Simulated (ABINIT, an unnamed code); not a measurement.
# Li2HN (R3m): one start, several treatments of the self-energy, part 2 of 2

How much does the gap of Li2HN (R3m) depend on the approximation to the self-energy?

ABINIT 10.8.3.22 (patched build); PBEsol and many-body steps on it, plane waves. Known limits of the many-body steps: not at the basis limit; coarse k mesh.

So far. Step 6 (G0W0, Hybertsen-Louie plasmon pole): Against G0W0 in ABINIT (4×4×4 mesh, 37 bands, screening to 114.3 eV, Godby-Needs plasmon pole), the gap moves by +0.224 eV. Step 7 (One-shot COHSEX): Against G0W0 in ABINIT (4×4×4 mesh, 37 bands, screening to 114.3 eV, Godby-Needs plasmon pole), the gap moves by +1.528 eV.

## 8. One-shot Hartree-Fock

This step: one-shot Hartree-Fock on PBEsol, plane waves, norm-conserving pseudopotentials.

run.abi reads:

```
acell 3*1.0 Angstrom
rprim 
  1.801550854310 1.040125870694 3.032341226900
  -1.801550854310 1.040125870694 3.032341226900
  0.000000000000 -2.080251741389 3.032341226900
ntypat 3
znucl 3 1 7
natom 4
typat 1 1 2 3
xred 
  0.282210000000 0.282210000000 0.282210000000
  0.747246000000 0.747246000000 0.747246000000
  0.088517000000 0.088517000000 0.088517000000
  0.975026000000 0.975026000000 0.975026000000
pp_dirpath "pseudos"
pseudos "Li.upf, H.upf, N.upf"
ecut 36
ngkpt 4 4 4
nshiftk 1
shiftk 0 0 0
kptopt 1
chksymbreak 0
istwfk *1
occopt 1
irdwfk 1
optdriver 4
nband 10
gwcalctyp 5
ecutsigx 36
symsigma 1
nkptgw 1
kptgw 
  0.0000000000 0.0000000000 0.0000000000
bdgw 
  5 8
ixc_sigma 40
fftgw 31
indata_prefix "in"
outdata_prefix "out"
tmpdata_prefix "tmp"
```

Launch:

```console
> abinit run.abi > log
```

Numbers of over 12 decimals in the logs are rounded to 6 here.

Output:

```text
.Version 10.8.3.22 of ABINIT. v10.8.2 released Aug 2026.

 Symmetries : space group R3 m (#160); Bravais hR (rhombohedral)
[... echo of the input left out ...]
== DATASET  1 ==================================================================
-   mpi_nproc: 1, omp_nthreads: -1 (-1 if OMP is not activated)

--- !DatasetInfo
iteration_state: {dtset: 1, }
dimensions: {natom: 4, nkpt: 13, mband: 10, nsppol: 1, nspinor: 1, nspden: 1, mpw: 2393, }
cutoff_energies: {ecut:  36.0, pawecutdg:  -1.0, }
[...]
6   1.344 -15.942 -19.982   0.000   1.000   0.000 -19.982  -4.040  -2.696
        7   3.753 -10.253  -5.816   0.000   1.000   0.000  -5.816   4.437   8.189
        8   8.129  -9.332  -4.079   0.000   1.000   0.000  -4.079   5.252  13.381

== END DATASET(S) ==============================================================
================================================================================

 -outvars: echo values of variables after computation  --------
           etotal      0.0000000000E+00
            nband          10
             nkpt          13
          spgroup         160
 [... the other variables as echoed above ...]

 Calculation completed.
```

This step gave:

| Property | Result |
| --- | --- |
| quasiparticle gap on the points computed | 10.88 eV |
| starting gap on the mesh | 2.408 eV |
| k of the valence top | 0, 0, 0 |
| k of the conduction bottom | 0, 0, 0 |
| least direct quasiparticle gap on the computed points | 10.88 eV |

Against G0W0 in ABINIT (4×4×4 mesh, 37 bands, screening to 114.3 eV, Godby-Needs plasmon pole), the gap moves by +6.949 eV.

## 9. Screening, 4×4×4 mesh, 37 bands, screening to 114.3 eV

This step: RPA screening on PBEsol, plane waves, norm-conserving pseudopotentials.

Edit run.abi of step 8 so:

```diff
@@ -25,14 +25,14 @@
 irdwfk 1
-optdriver 4
-nband 10
-gwcalctyp 5
-ecutsigx 36
-symsigma 1
-nkptgw 1
-kptgw 
-  0.0000000000 0.0000000000 0.0000000000
-bdgw 
-  5 8
-ixc_sigma 40
-fftgw 31
+optdriver 3
+nband 37
+ecuteps 4.2
+inclvkb 2
+awtr 1
+symchi 1
+gwcalctyp 2
+nfreqre 16
+freqremax 40 eV
+nfreqim 8
+spmeth 1
+nomegasf 120
 indata_prefix "in"
```

Launch:

```console
> abinit run.abi > log
```

Output:

```text
.Version 10.8.3.22 of ABINIT. v10.8.2 released Aug 2026.

 Symmetries : space group R3 m (#160); Bravais hR (rhombohedral)
[... echo of the input left out ...]
== DATASET  1 ==================================================================
-   mpi_nproc: 1, omp_nthreads: -1 (-1 if OMP is not activated)

--- !DatasetInfo
iteration_state: {dtset: 1, }
dimensions: {natom: 4, nkpt: 13, mband: 37, nsppol: 1, nspinor: 1, nspden: 1, mpw: 2393, }
cutoff_energies: {ecut:  36.0, pawecutdg:  -1.0, }
electrons: {nelect:   1.20000000E+01, charge:   0.00000000E+00, occopt:   1.00000000E+00, tsmear:   1.00000000E-02, }

 SCREENING: Calculation of the susceptibility and dielectric matrices

 Based on a program developped by R.W. Godby, V. Olevano, G. Onida, and L. Reining.
 Incorporated in ABINIT by V. Olevano, G.-M. Rignanese, and M. Torrent.
.Using double precision arithmetic ; gwpc =  8

[... cell and pseudopotentials left out ...]
--------------------------------------------------------------------------------

 ==== K-mesh for the wavefunctions ====
 Number of points in the irreducible wedge :    13
[... list of points left out ...]
 Together with  6 symmetry operations and time-reversal symmetry
 yields    64 points in the full Brillouin Zone.

 ==== Q-mesh for the screening function ====
 Number of points in the irreducible wedge :    13
[... list of points left out ...]
 Together with  6 symmetry operations and time-reversal symmetry
 yields    64 points in the full Brillouin Zone.

 setmesh: FFT mesh size selected  =    25x   25x   25
          total number of points  =        15625

 vcoul_init : cutoff-mode = AUXILIARY_FUNCTION
 q-points for optical limit:   1
     1)      0.000010    0.000020    0.000030

- screening: taking advantage of time-reversal symmetry
- Maximum band index for partially occupied states nbvw = 6
- Remaining bands to be divided among processors   nbcw = 31
- Number of bands treated by each node ~31

 Number of electrons calculated from density =   12.0000; Expected =   12.0000
 average of density, n =  0.052158
 r_s =    1.6603
 omega_plasma =   22.0301 [eV]

 calculating chi0 at frequencies [eV] :
  1    0.000000E+00    0.000000E+00
  2    2.666667E+00    0.000000E+00
  3    5.333333E+00    0.000000E+00
[...]
23    0.000000E+00    5.610691E+01
 24    0.000000E+00    7.899913E+01

--------------------------------------------------------------------------------
  q-point number  1        q = ( 0.000000, 0.000000, 0.000000) [r.l.u.]
--------------------------------------------------------------------------------
[... chi0 elements left out ...]
  [... further frequencies ...]

 No. of calculated frequencies >  15, stop printing
 For q-point:  0.000010 0.000020 0.000030
  dielectric constant =   3.6499
  dielectric constant without local fields =   4.1714

  Average fulfillment of the sum rule on Im[epsilon] for q-point    1 :     50.84  [%]
[... wings left out ...]
  q-point number  2        q = ( 0.250000, 0.000000, 0.000000) [r.l.u.]
--------------------------------------------------------------------------------
[... chi0 elements left out ...]
  [... further frequencies ...]

 No. of calculated frequencies >  15, stop printing
  Average fulfillment of the sum rule on Im[epsilon] for q-point    2 :     68.57  [%]

 [... 11 further q-points ...]
```

This step gave:

- ε∞ with local fields, on this mesh, along the program's q direction: 3.650
- the same without local fields: 4.171
- plasma frequency: 22.03 eV
- plane waves in the screening matrix: 101

## 10. G0W0, contour deformation

This step: G0W0 on PBEsol, plane waves, norm-conserving pseudopotentials.

Edit run.abi of step 9 so:

```diff
@@ -25,14 +25,14 @@
 irdwfk 1
-optdriver 3
+optdriver 4
 nband 37
+gwcalctyp 2
+ecutsigx 36
+symsigma 1
+nkptgw 1
+kptgw 
+  0.0000000000 0.0000000000 0.0000000000
+bdgw 
+  5 8
 ecuteps 4.2
-inclvkb 2
-awtr 1
-symchi 1
-gwcalctyp 2
-nfreqre 16
-freqremax 40 eV
-nfreqim 8
-spmeth 1
-nomegasf 120
+irdscr 1
 indata_prefix "in"
```

Launch:

```console
> abinit run.abi > log
```

Output:

```text
.Version 10.8.3.22 of ABINIT. v10.8.2 released Aug 2026.

 Symmetries : space group R3 m (#160); Bravais hR (rhombohedral)
[... echo of the input left out ...]
== DATASET  1 ==================================================================
-   mpi_nproc: 1, omp_nthreads: -1 (-1 if OMP is not activated)

--- !DatasetInfo
iteration_state: {dtset: 1, }
dimensions: {natom: 4, nkpt: 13, mband: 37, nsppol: 1, nspinor: 1, nspden: 1, mpw: 2393, }
cutoff_energies: {ecut:  36.0, pawecutdg:  -1.0, }
[...]
6   1.344 -15.942 -19.982   3.273   0.751  -0.332 -16.518  -0.576   0.768
[...]
8   8.129  -9.332  -4.079  -3.678   0.799  -0.252  -8.074   1.257   9.386
        8   0.000   0.000   0.000  -0.002   0.000   0.000  -0.002  -0.002  -0.002

== END DATASET(S) ==============================================================
================================================================================

 -outvars: echo values of variables after computation  --------
           etotal      0.0000000000E+00
            nband          37
             nkpt          13
          spgroup         160
 [... the other variables as echoed above ...]

 Calculation completed.
```

Numbers from this step:

```
G0W0 gap on the points computed              : 3.969 eV
starting gap on the mesh                     : 2.408 eV
k of the valence top                         : 0, 0, 0
k of the conduction bottom                   : 0, 0, 0
least direct G0W0 gap on the computed points : 3.969 eV
```

Against G0W0 in ABINIT (4×4×4 mesh, 37 bands, screening to 114.3 eV, Godby-Needs plasmon pole), the gap moves by +0.033 eV.

## 11. The runs together

| run | mesh | bands | screening cutoff (eV) | DFT gap (eV) | gap on the mesh (eV) | direct (eV) | ε∞ used |
| --- | --- | --- | --- | --- | --- | --- | --- |
| G0W0, Godby-Needs plasmon pole | 4×4×4 | 37 | 114.3 | 2.408 | 3.936 | 3.936 | 3.63 |
| G0W0, von der Linden-Horsch plasmon pole | 4×4×4 | 37 | 114.3 | 2.408 | 4.018 | 4.018 | 3.63 |
| G0W0, Hybertsen-Louie plasmon pole | 4×4×4 | 37 | 114.3 | 2.408 | 4.160 | 4.160 | 3.63 |
| one-shot COHSEX | 4×4×4 | 37 | 114.3 | 2.408 | 5.464 | 5.464 | 3.63 |
| one-shot Hartree-Fock | 4×4×4 | - | - | 2.408 | 10.885 | 10.885 | - |
| G0W0, contour deformation | 4×4×4 | 37 | 114.3 | 2.408 | 3.969 | 3.969 | 3.65 |

## 12. Summary of results

```
G0W0, Godby-Needs plasmon pole           : 3.936 eV
G0W0, von der Linden-Horsch plasmon pole : 4.018 eV
G0W0, Hybertsen-Louie plasmon pole       : 4.160 eV
one-shot COHSEX                          : 5.464 eV
one-shot Hartree-Fock                    : 10.885 eV
G0W0, contour deformation                : 3.969 eV
known limits                             : not at the basis limit; coarse k mesh
```

What this shows: G0W0, von der Linden-Horsch plasmon pole: +0.082 eV against G0W0, Godby-Needs plasmon pole. G0W0, Hybertsen-Louie plasmon pole: +0.224 eV against G0W0, Godby-Needs plasmon pole. One-shot COHSEX: +1.528 eV against G0W0, Godby-Needs plasmon pole. One-shot Hartree-Fock: +6.949 eV against G0W0, Godby-Needs plasmon pole. G0W0, contour deformation: +0.033 eV against G0W0, Godby-Needs plasmon pole. Bare exchange alone opens the gap to 10.88 eV; against G0W0, correlation takes back 6.95 eV. Static COHSEX lies above G0W0: it lacks the factor Z and overstates the Coulomb hole of the filled states. Bands and cutoff are finite, so the gap is not at the basis limit. The miss can reach some tenths of an eV and take either sign; the mesh is an error of its own. In the G0W0 runs levels were corrected at 1 k point alone, so a gap called «on the mesh» is the least over those, and an edge elsewhere would be missed. The 4×4×4 mesh is coarse for this cell, which bears on the long-range parts of exchange and screening.

[Paths, hosts, dates, memory and timing lines, banners, echoed tables and standing remarks are left out of the program output.]

[Logs are printed without paths, hosts, clocks, repeated set-up lines and the standing remarks that a program may print on its own settings, such as how far it seeks lower states.]

[Runs of the session that timed out or met a known fault of the program may be left out.]

[Hosts, paths, dates, database ids (printed as entryN), source tags and the programs' standing remarks are cut or masked in the printed files.]

[G0W0 gaps are taken among the corrected bands and points alone; a level outside them can change the order at an edge.]

[Where the unnamed code stands beside ABINIT at settings called matched, ABINIT's density can come from a denser mesh and the files from another edition; pairs whose starting gaps differed by over 0.03 eV were left out, so agreement reads better than it is.]
